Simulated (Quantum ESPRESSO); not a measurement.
# The valence band of TlClO3 as photoemission sees it, part 15 of 19

Wanted: projected DOS of TlClO3, weighted into photoemission and X-ray emission spectra, at several levels of theory.

Quantum ESPRESSO 7.5; DFT, PBEsol, plane waves, ultrasoft GBRV pseudopotentials, scalar-relativistic (the session's first sound run).

So far. Step 10 (With LDA: self-consistent run): At this level the gap is 4.10 eV on the k-mesh of the self-consistent run, which can miss the band edges. Step 13 (With LDA: bands): At this level the gap is 4.10 eV on the path.

## Step 15: Another try: levels for the DOS

Level of this step: DFT, PBEsol, plane waves, ultrasoft GBRV pseudopotentials, scalar-relativistic; changed: ecutwfc = 12.0 (Quantum ESPRESSO).

The levels for the density of states are solved on the fixed potential, without another SCF cycle.

The input, nscf.in:

```
&control
  calculation = 'nscf'
  prefix = 'pes'
  outdir = './tmp'
  pseudo_dir = './pp'
  verbosity = 'high'
/
&system
  ibrav = 0
  nat = 5
  ntyp = 3
  ecutwfc = 12.0
  ecutrho = 48.0
  occupations = 'smearing'
  nbnd = 33
  smearing = 'fd'
  degauss = 0.00147
/
&electrons
  conv_thr = 3e-08
  mixing_beta = 0.5
  electron_maxstep = 60
  diago_full_acc = .true.
/
ATOMIC_SPECIES
Tl 204.3800 tl_pbesol_v1.2.uspp.F.UPF
Cl 35.4500 cl_pbesol_v1.4.uspp.F.UPF
O 15.9990 o_pbesol_v1.2.uspp.F.UPF
CELL_PARAMETERS angstrom
 3.058187764 1.765645529 2.908599315
 -3.058187764 1.765645529 2.908599315
 0.000000000 -3.531291058 2.908599315
ATOMIC_POSITIONS crystal
Tl 0.999344000 0.999344000 0.999344000
Cl 0.511158000 0.511158000 0.511158000
O 0.444228000 0.841042000 0.444228000
O 0.444228000 0.444228000 0.841042000
O 0.841042000 0.444228000 0.444228000
K_POINTS automatic
8 8 8 0 0 0
```

On the command line:

```bash
$ OMP_NUM_THREADS=1 mpirun -n 4 pw.x -nk 4 -in nscf.in > nscf.out
```

The log of the run:

```text
[banner, memory and clock lines left out]
Program PWSCF v.7.5 starts

          URL

     Atomic positions and unit cell read from directory:
     ./tmp/pes.save/

     Message from routine setup:
     using ibrav=0 with symmetry is DISCOURAGED, use correct ibrav instead

     G-vector sticks info

     bravais-lattice index     =            0
     lattice parameter (alat)  =       8.6454  a.u.
     unit-cell volume          =     635.9155 (a.u.)^3
     number of atoms/cell      =            5
     number of atomic types    =            3
     number of electrons       =        38.00
     number of Kohn-Sham states=           33
     kinetic-energy cutoff     =      12.0000  Ry
     charge density cutoff     =      48.0000  Ry
     Exchange-correlation= SLA  PW   PSX  PSC
                           (   1   4  10   8   0   0   0)

     celldm(1)=   8.645361  celldm(2)=   0.000000  celldm(3)=   0.000000
     celldm(4)=   0.000000  celldm(5)=   0.000000  celldm(6)=   0.000000

     crystal axes: (cart. coord. in units of alat)
               a(1) = (   0.668467   0.385940   0.635769 )
               a(2) = (  -0.668467   0.385940   0.635769 )
               a(3) = (   0.000000  -0.771879   0.635769 )

     reciprocal axes: (cart. coord. in units 2 pi/alat)
               b(1) = (  0.747980  0.431847  0.524299 )
               b(2) = ( -0.747980  0.431847  0.524299 )
               b(3) = (  0.000000 -0.863693  0.524299 )

     PseudoPot. # 1 for Tl read from file:
     ./pp/tl_pbesol_v1.2.uspp.F.UPF
     Pseudo is Ultrasoft + core correction, Zval = 13.0
     Generated by new atomic code, or converted to UPF format
     Using radial grid of  899 points,  6 beta functions with:
                l(1) =   0
                l(2) =   0
                l(3) =   1
                l(4) =   1
                l(5) =   2
                l(6) =   2
     Q(r) pseudized with  6 coefficients,  rinner =    1.100   1.100   1.100
                                                       1.100   1.100

     PseudoPot. # 2 for Cl read from file:
     ./pp/cl_pbesol_v1.4.uspp.F.UPF
     Pseudo is Ultrasoft + core correction, Zval =  7.0
     Generated by new atomic code, or converted to UPF format
     Using radial grid of  909 points,  6 beta functions with:
                l(1) =   0
                l(2) =   0
                l(3) =   1
                l(4) =   1
                l(5) =   2
                l(6) =   2
     Q(r) pseudized with  8 coefficients,  rinner =    1.300   1.300   1.300
                                                       1.300   1.300

     PseudoPot. # 3 for O  read from file:
     ./pp/o_pbesol_v1.2.uspp.F.UPF
     Pseudo is Ultrasoft + core correction, Zval =  6.0
     Generated by new atomic code, or converted to UPF format
     Using radial grid of  737 points,  5 beta functions with:
                l(1) =   0
                l(2) =   0
                l(3) =   1
                l(4) =   1
                l(5) =   2
     Q(r) pseudized with  8 coefficients,  rinner =    0.900   0.900   0.900
                                                       0.900   0.900

     atomic species   valence    mass     pseudopotential
     Tl               13.00   204.38000     Tl( 1.00)
     Cl                7.00    35.45000     Cl( 1.00)
     O                 6.00    15.99900     O ( 1.00)

      6 Sym. Ops. (no inversion) found

                                    s                        frac. trans.

      isym =  1     identity

 cryst.   s( 1) = (     1          0          0      )
                  (     0          1          0      )
                  (     0          0          1      )

 cart.    s( 1) = (  1.0000000  0.0000000  0.0000000 )
                  (  0.0000000  1.0000000 -0.0000000 )
                  (  0.0000000 -0.0000000  1.0000000 )

      isym =  2     120 deg rotation - cryst. axis [0,0,1]

 cryst.   s( 2) = (     0          1          0      )
                  (     0          0          1      )
                  (     1          0          0      )

 cart.    s( 2) = ( -0.5000000 -0.8660254  0.0000000 )
                  (  0.8660254 -0.5000000  0.0000000 )
                  (  0.0000000  0.0000000  1.0000000 )

      isym =  3     120 deg rotation - cryst. axis [0,0,-1]

 cryst.   s( 3) = (     0          0          1      )
                  (     1          0          0      )
                  (     0          1          0      )

 cart.    s( 3) = ( -0.5000000  0.8660254 -0.0000000 )
                  ( -0.8660254 -0.5000000  0.0000000 )
                  ( -0.0000000 -0.0000000  1.0000000 )

      isym =  4     inv. 180 deg rotation - cart. axis [1,0,0]

 cryst.   s( 4) = (     0          1          0      )
                  (     1          0          0      )
                  (     0          0          1      )

 cart.    s( 4) = ( -1.0000000  0.0000000  0.0000000 )
                  ( -0.0000000  1.0000000 -0.0000000 )
                  ( -0.0000000 -0.0000000  1.0000000 )

      isym =  5     inv. 180 deg rotation - cryst. axis [0,1,0]

 cryst.   s( 5) = (     1          0          0      )
                  (     0          0          1      )
                  (     0          1          0      )

 cart.    s( 5) = (  0.5000000  0.8660254 -0.0000000 )
                  (  0.8660254 -0.5000000  0.0000000 )
                  (  0.0000000 -0.0000000  1.0000000 )

      isym =  6     inv. 180 deg rotation - cryst. axis [1,1,0]

 cryst.   s( 6) = (     0          0          1      )
                  (     0          1          0      )
                  (     1          0          0      )

 cart.    s( 6) = (  0.5000000 -0.8660254  0.0000000 )
                  ( -0.8660254 -0.5000000  0.0000000 )
                  ( -0.0000000  0.0000000  1.0000000 )

   Cartesian axes

     site n.     atom                  positions (alat units)
         1        Tl     tau(   1) = (   0.0000000  -0.0000000   1.9060570  )
         2        Cl     tau(   2) = (   0.0000000   0.0000000   0.9749359  )
         3        O      tau(   3) = (  -0.2652570   0.1531462   1.0995619  )
         4        O      tau(   4) = (   0.0000000  -0.3062924   1.0995619  )
         5        O      tau(   5) = (   0.2652570   0.1531462   1.0995619  )

   Crystallographic axes

     site n.     atom                  positions (cryst. coord.)
         1        Tl     tau(   1) = (  0.9993440  0.9993440  0.9993440  )
         2        Cl     tau(   2) = (  0.5111580  0.5111580  0.5111580  )
         3        O      tau(   3) = (  0.4442280  0.8410420  0.4442280  )
         4        O      tau(   4) = (  0.4442280  0.4442280  0.8410420  )
[...]
occupation numbers
     1.0000   1.0000   1.0000   1.0000   1.0000   1.0000   1.0000   1.0000
     1.0000   1.0000   1.0000   1.0000   1.0000   1.0000   1.0000   1.0000
     1.0000   1.0000   1.0000   0.0000   0.0000   0.0000   0.0000   0.0000
     0.0000   0.0000   0.0000   0.0000   0.0000   0.0000   0.0000   0.0000
     0.0000

          k = 0.0000-0.2159 0.1311 (   443 PWs)   bands (ev):

[...]
19.4095

     occupation numbers
[...]
0.0000

          k = 0.0000-0.3239 0.1966 (   449 PWs)   bands (ev):

[...]
19.2016

     occupation numbers
[...]
0.0000

          k = 0.0000 0.4318-0.2621 (   446 PWs)   bands (ev):

[...]
19.0073

     occupation numbers
[...]
0.0000

          k =-0.0935-0.0540 0.1311 (   447 PWs)   bands (ev):

[...]
19.1170

     occupation numbers
[...]
0.0000

          k =-0.0935-0.1619 0.1966 (   446 PWs)   bands (ev):

[...]
19.0668

     occupation numbers
[...]
0.0000

          k =-0.0935-0.2699 0.2621 (   445 PWs)   bands (ev):

[...]
19.1640

     occupation numbers
[...]
0.0000

          k =-0.0935 0.4858-0.1966 (   450 PWs)   bands (ev):

[...]
occupation numbers
[...]
k =-0.0935 0.3779-0.1311 (   447 PWs)   bands (ev):

[...]
occupation numbers
[...]
k =-0.0935 0.2699-0.0655 (   445 PWs)   bands (ev):

[...]
occupation numbers
[...]
k =-0.0935 0.1619-0.0000 (   445 PWs)   bands (ev):

[...]
occupation numbers
[...]
k =-0.1870-0.1080 0.2621 (   451 PWs)   bands (ev):

[...]
occupation numbers
[...]
k =-0.1870-0.2159 0.3277 (   452 PWs)   bands (ev):

[...]
occupation numbers
[...]
k =-0.1870 0.5398-0.1311 (   447 PWs)   bands (ev):

[...]
occupation numbers
[...]
k =-0.1870 0.4318-0.0655 (   443 PWs)   bands (ev):

[...]
occupation numbers
[...]
k =-0.1870 0.3239-0.0000 (   440 PWs)   bands (ev):

[...]
k =-0.2805-0.1619 0.3932 (   447 PWs)   bands (ev):

[...]
k =-0.2805 0.5938-0.0655 (   444 PWs)   bands (ev):

[...]
k =-0.2805 0.4858-0.0000 (   448 PWs)   bands (ev):

[...]
k = 0.3740 0.2159-0.5243 (   444 PWs)   bands (ev):

[...]
k = 0.0000 0.0000 0.1966 (   453 PWs)   bands (ev):

[...]
k = 0.0000-0.1080 0.2621 (   451 PWs)   bands (ev):

[...]
k = 0.0000-0.2159 0.3277 (   452 PWs)   bands (ev):

[...]
k = 0.0000 0.5398-0.1311 (   453 PWs)   bands (ev):

[...]
k = 0.0000 0.4318-0.0655 (   447 PWs)   bands (ev):

[...]
k = 0.0000 0.3239-0.0000 (   444 PWs)   bands (ev):

[...]
k = 0.0000 0.2159 0.0655 (   443 PWs)   bands (ev):

[...]
k =-0.0935-0.0540 0.3277 (   446 PWs)   bands (ev):

[...]
k =-0.0935-0.1619 0.3932 (   454 PWs)   bands (ev):

[...]
k =-0.0935 0.5938-0.0655 (   448 PWs)   bands (ev):

[...]
k =-0.0935 0.4858-0.0000 (   447 PWs)   bands (ev):

[...]
k =-0.0935 0.3779 0.0655 (   442 PWs)   bands (ev):

[...]
k =-0.0935 0.2699 0.1311 (   443 PWs)   bands (ev):

[...]
k =-0.1870-0.1080 0.4588 (   452 PWs)   bands (ev):

[...]
k =-0.1870 0.6478-0.0000 (   445 PWs)   bands (ev):

[...]
k =-0.1870 0.5398 0.0655 (   444 PWs)   bands (ev):

[...]
k =-0.1870 0.4318 0.1311 (   443 PWs)   bands (ev):

[...]
k =-0.1870 0.3239 0.1966 (   447 PWs)   bands (ev):

[...]
k = 0.4675 0.2699-0.4588 (   444 PWs)   bands (ev):

[...]
k = 0.4675 0.1619-0.3932 (   444 PWs)   bands (ev):

[...]
k = 0.4675 0.0540-0.3277 (   444 PWs)   bands (ev):

[...]
k = 0.4675-0.0540-0.2621 (   444 PWs)   bands (ev):

[...]
k = 0.3740 0.2159-0.3277 (   443 PWs)   bands (ev):

[...]
k = 0.3740 0.1080-0.2621 (   445 PWs)   bands (ev):

[...]
k = 0.2805 0.1619-0.1966 (   443 PWs)   bands (ev):

[...]
k = 0.0000 0.0000 0.3932 (   441 PWs)   bands (ev):

[...]
k = 0.0000-0.1080 0.4588 (   450 PWs)   bands (ev):

[...]
k = 0.0000 0.6478-0.0000 (   451 PWs)   bands (ev):

[...]
k = 0.0000 0.5398 0.0655 (   445 PWs)   bands (ev):

[...]
k = 0.0000 0.4318 0.1311 (   447 PWs)   bands (ev):

[...]
k =-0.0935-0.0540 0.5243 (   448 PWs)   bands (ev):

[...]
k =-0.0935 0.7018 0.0655 (   447 PWs)   bands (ev):

[...]
k =-0.0935 0.5938 0.1311 (   445 PWs)   bands (ev):

[...]
k =-0.0935 0.4858 0.1966 (   443 PWs)   bands (ev):

[...]
k = 0.5610 0.3239-0.3932 (   455 PWs)   bands (ev):

[...]
k = 0.5610 0.2159-0.3277 (   445 PWs)   bands (ev):

[...]
k = 0.5610 0.1080-0.2621 (   444 PWs)   bands (ev):

[...]
occupation numbers
[...]
k = 0.4675 0.2699-0.2621 (   438 PWs)   bands (ev):

[...]
occupation numbers
[...]
k = 0.0000 0.0000 0.5898 (   447 PWs)   bands (ev):

[...]
occupation numbers
[...]
k = 0.0000 0.7557 0.1311 (   453 PWs)   bands (ev):

[...]
occupation numbers
[...]
k = 0.0000 0.6478 0.1966 (   451 PWs)   bands (ev):

[...]
19.7868

     occupation numbers
[...]
0.0000

          k = 0.6545 0.3779-0.3277 (   453 PWs)   bands (ev):

[...]
20.7378

     occupation numbers
[...]
0.0000

          k = 0.6545 0.2699-0.2621 (   454 PWs)   bands (ev):

[...]
19.9249

     occupation numbers
[...]
0.0000

          k = 0.0000 0.0000-0.7864 (   462 PWs)   bands (ev):

   -22.8666 -19.3818 -19.3818 -10.1706  -5.2688  -5.2688  -5.2477  -5.1529
    -5.1529  -3.9292  -3.9292  -3.7303   0.3658   0.3658   0.9134   2.2686
     2.2686   3.1992   3.6314   7.3065   7.9177   7.9177  10.2239  10.2239
    10.3381  14.8004  15.3072  15.8001  15.8001  18.8114  18.8114  19.4607
    21.4053

     occupation numbers
     1.0000   1.0000   1.0000   1.0000   1.0000   1.0000   1.0000   1.0000
     1.0000   1.0000   1.0000   1.0000   1.0000   1.0000   1.0000   1.0000
     1.0000   1.0000   1.0000   0.0000   0.0000   0.0000   0.0000   0.0000
     0.0000   0.0000   0.0000   0.0000   0.0000   0.0000   0.0000   0.0000
     0.0000

     the Fermi energy is     4.8260 ev
     (compare with:     4.8264 eV, computed in scf)

     XML data file, pseudopotentials, collected wavefunctions

                                        0.00s GPU  (     667 calls)
```

Run time: 3.7 s. Hardware: 4 MPI ranks of Arm Neoverse V2, shared host; 14 s of CPU time.

The run finished. A setting was moved off its sound value on purpose, so it serves as a test and not as the result.

The fault put into the input: a cutoff far too low (ecutwfc = 12.0).

(Continued in part 16 of 19.)

[Logs are printed without paths, hosts, clocks, repeated set-up lines and the standing remarks that a program may print on its own settings, such as how far it seeks lower states.]

[Hosts, paths, dates, database ids (printed as entryN), source tags and the programs' standing remarks are cut or masked in the printed files.]

[Maps of the electrostatic potential energy from the unnamed code leave out the sawtooth potential of an applied field or a dipole correction, so their vacuum need not be flat; work functions include it.]

[Peak lists hold at most the 14 tallest peaks of each spectrum; further lines can be left out.]
